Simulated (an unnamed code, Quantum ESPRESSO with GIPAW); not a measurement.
# BaAl2Si2O8: working out the 27Al quadrupolar coupling

A plane-wave PAW calculation (PBEsol, the unnamed code) gives this electric field gradient, in 10²¹ V/m² and Cartesian axes, at one Al site of BaAl2Si2O8 (atom 4; AlO4; site symmetry 3m):

```
      0.3755        0.0000        0.0000
      0.0000        0.3755        0.0000
      0.0000        0.0000       -0.7510
```

27Al has spin 5/2, Q = 0.1466 barn and |γ|/2π = 11.1031 MHz/T. The cell is the P-3m1 form of a database entry, atoms relaxed, static and at 0 K, with no spin-orbit coupling beside its heavy atoms. The PAW files were made for PBE.

**Task.** Find C_Q, η_Q and ν_Q, and the shift and width of the central transition under fast MAS at 14.1 T and 16.4 T.

1. The tensor is symmetric and traceless. Its eigenvalues, ordered by size, are V_xx = 0.3755, V_yy = 0.3755 and V_zz = -0.7510.

2. η_Q = (V_xx − V_yy)/V_zz = 0.000.

3. C_Q = eQV_zz/h. One unit of 10²¹ V/m² with one barn gives 24.18 MHz, so C_Q = 24.18 × 0.1466 × −0.7510 = -2.662 MHz. A spectrum shows its size, not its sign.

4. ν_Q = 3C_Q/[2I(2I−1)] = 0.399 MHz in size, and P_Q = |C_Q|√(1 + η²/3) = 2.662 MHz.

5. The resonances lie at ν0 = 156.55 and 182.09 MHz, so ν_Q/ν0 is 0.003 at most and second order holds. The centre of gravity moves by δ_Q = −(3/40)(P_Q/ν0)² F × 10⁶ ppm, with F = [I(I+1) − 3/4]/[I²(2I−1)²] = 0.08: -1.73 ppm at 14.1 T and -1.28 ppm at 16.4 T.

6. Summing the second-order term over orientations gives a full width of 3.72 ppm (0.58 kHz) and 2.75 ppm (0.50 kHz). In ppm both fall as 1/B²: (14.1/16.4)² = 0.739. The spinning rate must pass the static width for this shape to show cleanly.

Measured cost: 1.2 s on 4 threads of Arm Neoverse V2, shared host (unnamed code, SCF and fields at the nuclei, PBEsol, BaAl2Si2O8, 13 atoms, k-mesh 4×4×3, cutoff 420 eV).

[Banner, clock, file and message-heading lines were taken out of the pw.x and gipaw.x logs.]

[Logs are printed without paths, hosts, clocks, repeated set-up lines and the standing remarks that a program may print on its own settings, such as how far it seeks lower states.]

[Hosts, paths, dates, database ids (printed as entryN), source tags and the programs' standing remarks are cut or masked in the printed files.]

[This study's Quantum ESPRESSO runs used a patched development version (8.0dev).]
